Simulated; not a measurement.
## H_N in AlGaN2 (P3m1), charge −1

Aim: the structure, spin and electronic states of H_N in AlGaN2 (P3m1) with charge −1. The model is a cell of 72 host atoms with 1 N taken out and 1 H put in.

Calculated with an electronic-structure code; plane-wave PAW DFT, PBEsol; relaxation and single points of a defect supercell at fixed charge in a uniform background.

**1. Set-up**

The cell holds 72 atoms: 18 Al, 18 Ga, 35 N and 1 H. Cell: a = 9.440 Å, b = 9.440 Å, c = 10.193 Å, α = 90.0°, β = 90.0°, γ = 120.0°. It derives from AlGaN2 (space group P3m1). Nearest the centre at fractional (0.556, 0.444, 0.556): H39 at 0.00 Å, Al57 at 1.91 Å, Al33 at 1.91 Å, Al65 at 1.91 Å, Ga38 at 1.96 Å, N60 at 3.07 Å, N36 at 3.07 Å, N68 at 3.07 Å. The cell carries charge −1.

Coordinates:

```xyz
72
Lattice="9.4401 0.0000 0.0000 -4.7200 8.1753 0.0000 0.0000 0.0000 10.1926" Properties=species:S:1:pos:R:3 pbc="T T T"
Al    0.0000    0.0000    5.0939
Ga    1.5733    0.9084    2.5339
N     1.5733    0.9084    0.5736
N     0.0000    0.0000    3.1959
Al    0.0000    0.0000   10.1902
Ga    1.5733    0.9084    7.6302
N     1.5733    0.9084    5.6700
N     0.0000    0.0000    8.2923
Al   -1.5733    2.7251    5.0939
Ga    0.0000    3.6335    2.5339
N     0.0000    3.6335    0.5736
N    -1.5733    2.7251    3.1959
Al   -1.5733    2.7251   10.1902
Ga    0.0000    3.6335    7.6302
N     0.0000    3.6335    5.6700
N    -1.5733    2.7251    8.2923
Al   -3.1467    5.4502    5.0939
Ga   -1.5733    6.3586    2.5339
N    -1.5733    6.3586    0.5736
N    -3.1467    5.4502    3.1959
Al   -3.1467    5.4502   10.1902
Ga   -1.5733    6.3586    7.6302
N    -1.5733    6.3586    5.6700
N    -3.1467    5.4502    8.2923
Al    3.1467    0.0000    5.0939
Ga    4.7200    0.9084    2.5339
N     4.7200    0.9084    0.5736
N     3.1467    0.0000    3.1959
Al    3.1467    0.0000   10.1902
Ga    4.7200    0.9084    7.6302
N     4.7200    0.9084    5.6700
N     3.1467    0.0000    8.2923
Al    1.5733    2.7251    5.0939
Ga    3.1467    3.6335    2.5339
N     3.1467    3.6335    0.5736
N     1.5733    2.7251    3.1959
Al    1.5733    2.7251   10.1902
Ga    3.1467    3.6335    7.6302
H     3.1467    3.6335    5.6700
N     1.5733    2.7251    8.2923
Al    0.0000    5.4502    5.0939
Ga    1.5733    6.3586    2.5339
N     1.5733    6.3586    0.5736
N     0.0000    5.4502    3.1959
Al    0.0000    5.4502   10.1902
Ga    1.5733    6.3586    7.6302
N     1.5733    6.3586    5.6700
N     0.0000    5.4502    8.2923
Al    6.2934    0.0000    5.0939
Ga    7.8667    0.9084    2.5339
N     7.8667    0.9084    0.5736
N     6.2934    0.0000    3.1959
Al    6.2934    0.0000   10.1902
Ga    7.8667    0.9084    7.6302
N     7.8667    0.9084    5.6700
N     6.2934    0.0000    8.2923
Al    4.7200    2.7251    5.0939
Ga    6.2934    3.6335    2.5339
N     6.2934    3.6335    0.5736
N     4.7200    2.7251    3.1959
Al    4.7200    2.7251   10.1902
Ga    6.2934    3.6335    7.6302
N     6.2934    3.6335    5.6700
N     4.7200    2.7251    8.2923
Al    3.1467    5.4502    5.0939
Ga    4.7200    6.3586    2.5339
N     4.7200    6.3586    0.5736
N     3.1467    5.4502    3.1959
Al    3.1467    5.4502   10.1902
Ga    4.7200    6.3586    7.6302
N     4.7200    6.3586    5.6700
N     3.1467    5.4502    8.2923
```

Known beforehand: the electronic dielectric constant, (5.11, 5.11, 5.28), and the static one, (9.11, 9.11, 10.27), from a response run on this crystal (DFPT, PBEsol) at that run's own cell.

The cell's shortest repeat is 9.4 Å.

The total moment is held at 1 μB.

**2. Relaxation, PBEsol**

Each atom starts 0.05 Å or so off its site in a random direction: a symmetric start keeps its symmetry, and would miss off-centre moves and Jahn–Teller distortions. Forces are taken at one point at (¼, ¼, ¼). The cell holds 1 electron more than the neutral one, with a uniform background that keeps it neutral on the whole. The electron count is odd, so at least one spin is unpaired; this run locks the moment at 1 μB.

Contents of qm1_M1.relax/input.yaml:

```yaml
crystal:
  lattice:
    - [9.44005648, 0.0, 0.0]
    - [-4.72002824, 8.17532872, 0.0]
    - [0.0, 0.0, 10.19263602]
  atoms:
    - { symbol: Al, position: [0.0, 0.0, 0.49976451] }
    - { symbol: Ga, position: [0.22222222, 0.11111111, 0.24860215] }
    - { symbol: "N", position: [0.22222222, 0.11111111, 0.05627952] }
    - { symbol: "N", position: [0.0, 0.0, 0.31355382] }
    - { symbol: Al, position: [0.0, 0.0, 0.99976451] }
    - { symbol: Ga, position: [0.22222222, 0.11111111, 0.74860215] }
    - { symbol: "N", position: [0.22222222, 0.11111111, 0.55627952] }
    - { symbol: "N", position: [0.0, 0.0, 0.81355382] }
    - { symbol: Al, position: [0.0, 0.33333333, 0.49976451] }
    - { symbol: Ga, position: [0.22222222, 0.44444444, 0.24860215] }
    - { symbol: "N", position: [0.22222222, 0.44444444, 0.05627952] }
    - { symbol: "N", position: [0.0, 0.33333333, 0.31355382] }
    - { symbol: Al, position: [0.0, 0.33333333, 0.99976451] }
    - { symbol: Ga, position: [0.22222222, 0.44444444, 0.74860215] }
    - { symbol: "N", position: [0.22222222, 0.44444444, 0.55627952] }
    - { symbol: "N", position: [0.0, 0.33333333, 0.81355382] }
    - { symbol: Al, position: [0.0, 0.66666667, 0.49976451] }
    - { symbol: Ga, position: [0.22222222, 0.77777778, 0.24860215] }
    - { symbol: "N", position: [0.22222222, 0.77777778, 0.05627952] }
    - { symbol: "N", position: [0.0, 0.66666667, 0.31355382] }
    - { symbol: Al, position: [0.0, 0.66666667, 0.99976451] }
    - { symbol: Ga, position: [0.22222222, 0.77777778, 0.74860215] }
    - { symbol: "N", position: [0.22222222, 0.77777778, 0.55627952] }
    - { symbol: "N", position: [0.0, 0.66666667, 0.81355382] }
    - { symbol: Al, position: [0.33333333, 0.0, 0.49976451] }
    - { symbol: Ga, position: [0.55555556, 0.11111111, 0.24860215] }
    - { symbol: "N", position: [0.55555556, 0.11111111, 0.05627952] }
    - { symbol: "N", position: [0.33333333, 0.0, 0.31355382] }
    - { symbol: Al, position: [0.33333333, 0.0, 0.99976451] }
    - { symbol: Ga, position: [0.55555556, 0.11111111, 0.74860215] }
    - { symbol: "N", position: [0.55555556, 0.11111111, 0.55627952] }
    - { symbol: "N", position: [0.33333333, 0.0, 0.81355382] }
    - { symbol: Al, position: [0.33333333, 0.33333333, 0.49976451] }
    - { symbol: Ga, position: [0.55555556, 0.44444444, 0.24860215] }
    - { symbol: "N", position: [0.55555556, 0.44444444, 0.05627952] }
    - { symbol: "N", position: [0.33333333, 0.33333333, 0.31355382] }
    - { symbol: Al, position: [0.33333333, 0.33333333, 0.99976451] }
    - { symbol: Ga, position: [0.55555556, 0.44444444, 0.74860215] }
    - { symbol: H, position: [0.55555556, 0.44444444, 0.55627952] }
    - { symbol: "N", position: [0.33333333, 0.33333333, 0.81355382] }
    - { symbol: Al, position: [0.33333333, 0.66666667, 0.49976451] }
    - { symbol: Ga, position: [0.55555556, 0.77777778, 0.24860215] }
    - { symbol: "N", position: [0.55555556, 0.77777778, 0.05627952] }
    - { symbol: "N", position: [0.33333333, 0.66666667, 0.31355382] }
    - { symbol: Al, position: [0.33333333, 0.66666667, 0.99976451] }
    - { symbol: Ga, position: [0.55555556, 0.77777778, 0.74860215] }
    - { symbol: "N", position: [0.55555556, 0.77777778, 0.55627952] }
    - { symbol: "N", position: [0.33333333, 0.66666667, 0.81355382] }
    - { symbol: Al, position: [0.66666667, 0.0, 0.49976451] }
    - { symbol: Ga, position: [0.88888889, 0.11111111, 0.24860215] }
    - { symbol: "N", position: [0.88888889, 0.11111111, 0.05627952] }
    - { symbol: "N", position: [0.66666667, 0.0, 0.31355382] }
    - { symbol: Al, position: [0.66666667, 0.0, 0.99976451] }
    - { symbol: Ga, position: [0.88888889, 0.11111111, 0.74860215] }
    - { symbol: "N", position: [0.88888889, 0.11111111, 0.55627952] }
    - { symbol: "N", position: [0.66666667, 0.0, 0.81355382] }
    - { symbol: Al, position: [0.66666667, 0.33333333, 0.49976451] }
    - { symbol: Ga, position: [0.88888889, 0.44444444, 0.24860215] }
    - { symbol: "N", position: [0.88888889, 0.44444444, 0.05627952] }
    - { symbol: "N", position: [0.66666667, 0.33333333, 0.31355382] }
    - { symbol: Al, position: [0.66666667, 0.33333333, 0.99976451] }
    - { symbol: Ga, position: [0.88888889, 0.44444444, 0.74860215] }
    - { symbol: "N", position: [0.88888889, 0.44444444, 0.55627952] }
    - { symbol: "N", position: [0.66666667, 0.33333333, 0.81355382] }
    - { symbol: Al, position: [0.66666667, 0.66666667, 0.49976451] }
    - { symbol: Ga, position: [0.88888889, 0.77777778, 0.24860215] }
    - { symbol: "N", position: [0.88888889, 0.77777778, 0.05627952] }
    - { symbol: "N", position: [0.66666667, 0.66666667, 0.31355382] }
    - { symbol: Al, position: [0.66666667, 0.66666667, 0.99976451] }
    - { symbol: Ga, position: [0.88888889, 0.77777778, 0.74860215] }
    - { symbol: "N", position: [0.88888889, 0.77777778, 0.55627952] }
    - { symbol: "N", position: [0.66666667, 0.66666667, 0.81355382] }
  host:
    repeats: [3, 3, 2]
    atoms:
      - { symbol: Al, position: [0.0, 0.0, 0.99952902] }
      - { symbol: Ga, position: [0.66666667, 0.33333333, 0.4972043] }
      - { symbol: "N", position: [0.66666667, 0.33333333, 0.11255905] }
      - { symbol: "N", position: [0.0, 0.0, 0.62710764] }
total_charge: -1
basis:
  ecutwfc: 420
  xc_grid: 2
hamiltonian:
  xc: pbesol
kpoints:
  mp_grid: { grid: [1, 1, 1], shift: [0.25, 0.25, 0.25] }
magnetization:
  spin_polarized: true
  initial_magnetization: 1
  spin_locking: { lock_magnetization: hard }
scf:
  occupations: { method: fixed }
  max_iter: 60
output:
  forces: true
  charged_corrections:
    epsilon: [5.11, 5.11, 5.28]
    static_epsilon: [9.11, 9.11, 10.27]
    defect_position: [0.555556, 0.444444, 0.55628]
relax:
  f_tol: 0.02
  max_steps: 80
  random_displacement: { amplitude: 0.05, seed: 7232 }
checkpoint:
  write: "../qm1_M1.relax.run"
  compress: false
  write_wavefunctions: true
  write_every: 100000
```

Launch:

```console
> dft run input.yaml --threads 4 --pin off --max-ram 7536MiB --backend cpu --events-out ev --progress --plain --runs-dir out
```

Numbers of over 12 decimals in the logs are rounded to 6 here.

Output:

```text
[... repeated set-up lines and file paths are left out, and long positions are rounded to six places ...]
Engine: dft, aarch64-unknown-linux-gnu
Pseudopotentials: kind: paw
Pseudopotential: Al, paw, valence charge 3, recommended cutoff 420 eV (normal), Al.paw
Pseudopotential: Ga, paw, valence charge 13, recommended cutoff 420 eV (normal), Ga.paw
Pseudopotential: N, paw, valence charge 5, recommended cutoff 420 eV (normal), N.paw
Pseudopotential: H, paw, valence charge 1, recommended cutoff 420 eV (normal), H.paw
Functional definition: PBEsol
  exchange = pbesol_x
  correlation = pbesol_c
Crystal: 72 atoms, lattice volume = 786.622 Å³
Basis set: ecut = 420 eV, 15335 PW (Γ), exchange–correlation on 128×128×144 points (8 copies of the dense FFT grid, shifted against one another)
Bands: 305, of which v1, the nominal top of the filled ones, is band 233 counted from 1 (232 counted from 0)
Symmetry: 1 space group operations
k-points: 1
Non-local potential: Al, projectors of the file, l = 0: 2, l = 1: 2, l = 2: 1
Non-local potential: Ga, projectors of the file, l = 0: 2, l = 1: 2, l = 2: 3, l = 3: 1
Non-local potential: N, projectors of the file, l = 0: 2, l = 1: 2, l = 2: 1
Non-local potential: H, projectors of the file, l = 0: 2, l = 1: 1
PAW form: soft (Blöchl's): semilocal exchange-correlation on the pseudo side does not see the compensation charge
PAW frozen core: Al, regenerated for the run's functional, and the local potential with it (the file was generated under x = pbe(κ = 0.804, μ = 0.219515), c = pbe(β = 0.066725))
PAW frozen core: Ga, regenerated for the run's functional, and the local potential with it (the file was generated under x = pbe(κ = 0.804, μ = 0.219515), c = pbe(β = 0.066725))
PAW frozen core: N, regenerated for the run's functional, and the local potential with it (the file was generated under x = pbe(κ = 0.804, μ = 0.219515), c = pbe(β = 0.066725))
PAW one-centre angular grid: Al, 110 points (default); XC on 64 Gauss nodes
PAW one-centre angular grid: Ga, 590 points (default); XC on 64 Gauss nodes
PAW one-centre angular grid: N, 110 points (default); XC on 64 Gauss nodes
PAW one-centre angular grid: H, 110 points (default); XC on 64 Gauss nodes
Initial density: superposition of atomic densities (chi_scale 0.1, normalization cell, long waves kept (reshape's long-wave potential 0.28 eV rms))
Starting moments: Σ|m| = 1 μB on 72 of 72 sites
Initial wavefunctions: pseudopotential atomic-orbital guess
Functional: x = pbesol(κ = 0.804, μ = 0.123457), c = pbesol(β = 0.046)
SCF iter   1: F=—  HF=-90165.784780 eV  |F-HF|=—  |Δ(HF+E_count)|=         —  Δρ=5.42e-2 (↑5.32e-2 ↓5.42e-2)  dr2=9.91e1  dr2_m=5.76e-2  M=1.000 μB ∫|m|=1.016 μB  β_m=0.30  ethr=3.10e-3  ⟨swp⟩=5.0  Hψ=1747  notcnv=0  defer=140
preconditioner: auto → Resta (q_TF=auto, 2.499 Å⁻¹)  ε∞=4.1  [insulator: Δε(μ)=0.140 eV  Ē_g=16.201 eV  n_scr=212 (ndim 8)  ℏωp=28.5 eV  f_vac=0.000  ε∞_Penn≈4.1]
spin=Collinear: Resta preconditioning applied to the charge; magnetization (m = ρ↑ − ρ↓) channel mixes plain (no charge-response kernel on spin).
SCF iter   2: F=—  HF=-90144.799793 eV  |F-HF|=—  |Δ(HF+E_count)|=    2.10e1  Δρ=3.02e-2 (↑2.94e-2 ↓3.02e-2)  dr2=2.85e1  dr2_m=3.18e-2  M=1.000 μB ∫|m|=1.023 μB  β_m=0.46  ethr=3.10e-3  ⟨swp⟩=2.0  Hψ=1061  notcnv=0  defer=136
SCF iter   3: F=—  HF=-90136.986277 eV  |F-HF|=—  |Δ(HF+E_count)|=    7.81e0  Δρ=1.12e-2 (↑1.11e-2 ↓1.12e-2)  dr2=2.46e0  dr2_m=4.31e-3  M=1.000 μB ∫|m|=1.060 μB  β_m=0.67  ethr=3.10e-3  ⟨swp⟩=2.5  Hψ=947  notcnv=0  defer=140
SCF iter   4: F=—  HF=-90136.479073 eV  |F-HF|=—  |Δ(HF+E_count)|=   5.07e-1  Δρ=4.39e-3 (↑4.39e-3 ↓3.51e-3)  dr2=8.78e-1  dr2_m=4.85e-3  M=1.000 μB ∫|m|=1.200 μB  β_m=0.58  ethr=5.29e-4  ⟨swp⟩=2.0  Hψ=739  notcnv=0  defer=141
SCF iter   5: F=—  HF=-90136.416642 eV  |F-HF|=—  |Δ(HF+E_count)|=   6.24e-2  Δρ=1.89e-3 (↑1.38e-3 ↓1.89e-3)  dr2=8.65e-2  dr2_m=4.25e-3  M=1.000 μB ∫|m|=1.259 μB  β_m=0.61  ethr=1.89e-4  ⟨swp⟩=2.0  Hψ=486  notcnv=0  defer=141
SCF iter   6: F=—  HF=-90136.455040 eV  |F-HF|=—  |Δ(HF+E_count)|=   3.84e-2  Δρ=2.38e-3 (↑2.38e-3 ↓2.02e-3)  dr2=7.52e-2  dr2_m=2.50e-2  M=1.000 μB ∫|m|=1.741 μB  β_m=0.61  ethr=1.86e-5  ⟨swp⟩=3.0  Hψ=697  notcnv=0  defer=141
SCF iter   7: F=—  HF=-90136.506471 eV  |F-HF|=—  |Δ(HF+E_count)|=   5.14e-2  Δρ=1.67e-3 (↑1.67e-3 ↓1.53e-3)  dr2=4.40e-2  dr2_m=1.31e-2  M=1.000 μB ∫|m|=1.846 μB  β_m=0.80  ethr=1.62e-5  ⟨swp⟩=3.0  Hψ=697  notcnv=0  defer=141
SCF iter   8: F=—  HF=-90136.553934 eV  |F-HF|=—  |Δ(HF+E_count)|=   4.75e-2  Δρ=8.07e-4 (↑6.37e-4 ↓8.07e-4)  dr2=1.50e-2  dr2_m=1.67e-3  M=1.000 μB ∫|m|=1.975 μB  β_m=0.78  ethr=9.46e-6  ⟨swp⟩=4.0  Hψ=905  notcnv=0  defer=141
SCF iter   9: F=—  HF=-90136.556683 eV  |F-HF|=—  |Δ(HF+E_count)|=   2.75e-3  Δρ=4.24e-4 (↑4.24e-4 ↓4.17e-4)  dr2=1.89e-3  dr2_m=9.73e-4  M=1.000 μB ∫|m|=1.979 μB  β_m=0.89  ethr=3.23e-6  ⟨swp⟩=3.0  Hψ=934  notcnv=0  defer=141
SCF iter  10: F=—  HF=-90136.563155 eV  |F-HF|=—  |Δ(HF+E_count)|=   6.47e-3  Δρ=3.10e-4 (↑2.17e-4 ↓3.10e-4)  dr2=1.44e-3  dr2_m=3.29e-4  M=1.000 μB ∫|m|=2.019 μB  β_m=0.91  ethr=4.06e-7  ⟨swp⟩=3.0  Hψ=1191  notcnv=0  defer=141
[...]
relax step  13: F+E_penalty+E_count = -90140.00718215 eV  Δ(F+E_penalty+E_count) = -3.130e-2 eV  max|allowed force component| = 2.666e-1 eV/Å  Δτ_max = 0.1948 Å  (5 SCF iters, dr2 threshold 3.12e-5 eV, accepted)
relax step  14: F+E_penalty+E_count = -90140.02935114 eV  Δ(F+E_penalty+E_count) = -2.217e-2 eV  max|allowed force component| = 2.882e-1 eV/Å  Δτ_max = 0.1083 Å  (5 SCF iters, dr2 threshold 6.89e-5 eV, accepted)
relax step  15: F+E_penalty+E_count = -90140.04972359 eV  Δ(F+E_penalty+E_count) = -2.037e-2 eV  max|allowed force component| = 5.638e-2 eV/Å  Δτ_max = 0.0529 Å  (4 SCF iters, dr2 threshold 8.30e-5 eV, accepted)
relax step  16: F+E_penalty+E_count = -90140.04973610 eV  Δ(F+E_penalty+E_count) = -1.251e-5 eV  max|allowed force component| = 5.737e-2 eV/Å  Δτ_max = 0.0000 Å  (5 SCF iters, accepted)
relax step  17: F+E_penalty+E_count = -90140.05141500 eV  Δ(F+E_penalty+E_count) = -1.679e-3 eV  max|allowed force component| = 2.953e-2 eV/Å  Δτ_max = 0.0156 Å  (6 SCF iters, accepted)
[...]
relax step  18: F+E_penalty+E_count = -90140.05171358 eV  Δ(F+E_penalty+E_count) = -2.986e-4 eV  max|allowed force component| = 7.389e-3 eV/Å  Δτ_max = 0.0074 Å  (6 SCF iters, accepted)
NSCF: frozen V_eff on 1 k-points
the band table was solved once a step of the walk had ended and its energy, with any forces and stress, was formed, with the checks that follow a solve (2700 applications of the Hamiltonian). They found nothing against the state; [...]
SCF converged after 6 iterations
Stability checked in part: among states of this total moment the steps that led to this state did not find it unstable. No probe was made; neither looks for a lower state of another moment (fixed_total_moment; see scf.lower_state_search)
Magnetization: 1.0000 μB (233.0000 up, 232.0000 down)
Absolute magnetization: 1.0812 μB (∫|ρ↑−ρ↓|, with the PAW one-centre terms)
Spin contamination: 0.0038 ħ² per cell (⟨S²⟩ above its minimum at these occupations)
Per-site moments (μB) at R_I (Å): [(0.00363233, 0.767604), (0.000583861, 0.795739), (0.00228139, 0.785907), [... 69 left out ...]
Free energy (F): -90140.051714 eV
Harris-Foulkes:  -90140.051714 eV  (|F-HF|=2.12e-9)
Internal energy: -90140.051714 eV  (E = F + TS)
E sigma→0 (E₀):  -90140.051714 eV
Fermi energy:    11.017436 (↑ 11.017436, ↓ 9.120277) eV
--- Per-component energies (eV) ---
  E_band       = -52.254072
  E_kinetic    = 7187.925575
  E_local      = -46216.270298  (includes V_loc(G=0)·N_el)
  E_nonlocal   = 9517.135501
  E_hartree    = 21005.525075
  E_xc         = -4070.480965
  E_vxc        = -4292.796479  (∫ρ·V_xc dr)
  E_paw        = -47638.960548  (= ΣΔE_a)
  E_vpaw       = -8259.300495  (= ΣTr[D̂ρ^β])
  E_aug_tail   = 0.000806  (compensation charges beyond the density's cutoff)
  E_ewald      = -29941.788421
  E_core_change = 16.861562  (= ΣΔE_core)
  E_smearing   = -0.000000  (= −TS)
  E_closure    = 0.000000  (closes the sum)
  E_deformation_potential = -17.516450  (in the stress; not in F)
  Σ components = -90140.051714   (vs F -90140.051714, Δ=0.00e0)
--- Forces (eV/Å), atoms counted from 1 ---
  atom   1  Al    -0.00054522     0.00000643    -0.00044095
  atom   2  Ga    -0.00090519    -0.00054249     0.00224398
  [... 4 atoms left out ...]
  atom   7  N      0.00207639    -0.00015978    -0.00143349
  [... 25 atoms left out ...]
  atom  33  Al    -0.00443554     0.00260634     0.00207107
  atom  34  Ga    -0.00171445     0.00098143     0.00139219
  [... 1 atom left out ...]
  atom  36  N      0.00079285    -0.00233466    -0.00252467
  [... 1 atom left out ...]
  atom  38  Ga     0.00191386     0.00169049     0.00638314
  atom  39  H     -0.00288322    -0.00348065     0.00065041
  [... 17 atoms left out ...]
  atom  57  Al     0.00738863     0.00445629     0.00251439
  [... 2 atoms left out ...]
  atom  60  N      0.00052830    -0.00292308    -0.00321828
  [... 4 atoms left out ...]
  atom  65  Al     0.00367792    -0.00343269    -0.00054225
  [... 2 atoms left out ...]
  atom  68  N     -0.00214810     0.00097688    -0.00579067
  [... 4 atoms left out ...]
  max |Σ_I F_I| component: 5.67e-5 eV/Å
--- Charged-cell corrections in eV (Makov–Payne, q = -1.000 e, ε = [9.110, 9.110, 10.270]) ---
  F (periodic)     = -90140.051714  (uncorrected; the corrections below are reported, never added to it)
  E_corr1          = +0.234677  (monopole, q²α_M/2ε̄L, of the cell on which ε is isotropic)
  F Makov-Payne    = -90139.817036  (F + E_corr1; no measured alignment; for a localised charge, not one spread in a band: unchecked)
  no potential alignment in this run, which stands beside a crystal: run the host's input off dft write-host-input, and read the two finished runs by dft place-levels (neither reads a slab, a wire or a sheet, whose cell leaves a vacuum)
--- Band table (eV) ---
  k-point 0 ↑: bands = ["-7.0690", "-6.8460", "-6.8017", "-6.7724", [... 297 left out ...] "17.5606", "17.5884", "17.6698", "17.7182"]
  k-point 0 ↓: bands = ["-7.0604", "-6.8409", "-6.7935", "-6.7592", [... 297 left out ...] "17.5804", "17.6097", "17.6859", "17.7356"]
--- Relaxed structure (18 steps of the walk, 18 accepted, 0 SCFs on fresh bases) ---
  F+E_penalty+E_count = -90140.05171358 eV   max|allowed force component| = 7.389e-3 eV/Å
  atoms:
    - { symbol: Al, position: [-0.000374, 0.000952, 0.502376] }
    - { symbol: Ga, position: [0.219243, 0.109275, 0.249791] }
    [... 4 atoms left out ...]
    - { symbol: N, position: [0.218341, 0.106336, 0.559429] }
    [... 25 atoms left out ...]
    - { symbol: Al, position: [0.338359, 0.327019, 0.501869] }
    - { symbol: Ga, position: [0.553478, 0.442414, 0.252897] }
    [... 1 atom left out ...]
    - { symbol: N, position: [0.329021, 0.331289, 0.313886] }
    [... 1 atom left out ...]
    - { symbol: Ga, position: [0.555543, 0.453360, 0.732990] }
    - { symbol: H, position: [0.729889, 0.530933, 0.465333] }
    [... 17 atoms left out ...]
    - { symbol: Al, position: [0.661217, 0.334735, 0.495971] }
    [... 2 atoms left out ...]
    - { symbol: N, position: [0.662584, 0.325309, 0.308202] }
    [... 4 atoms left out ...]
    - { symbol: Al, position: [0.672009, 0.662982, 0.505811] }
    [... 2 atoms left out ...]
    - { symbol: N, position: [0.659818, 0.666599, 0.315677] }
    [... 4 atoms left out ...]
```

Wall time 5.6 min (4 threads of Arm Neoverse V2, shared host); peak memory 2.8 GiB; 22 min of CPU time.

(Part 1 of 2 ends here.)

[Logs are printed without paths, hosts, clocks, repeated set-up lines and the standing remarks that a program may print on its own settings, such as how far it seeks lower states.]

[Hosts, paths, dates, database ids (printed as entryN), source tags and the programs' standing remarks are cut or masked in the printed files.]

[A defect's name tells the site on which it was built; relaxed atoms can leave that site.]

[For some hosts the program warned that the k-mesh of the response run may be too coarse for force constants and the static dielectric constant; such warnings are not shown here.]
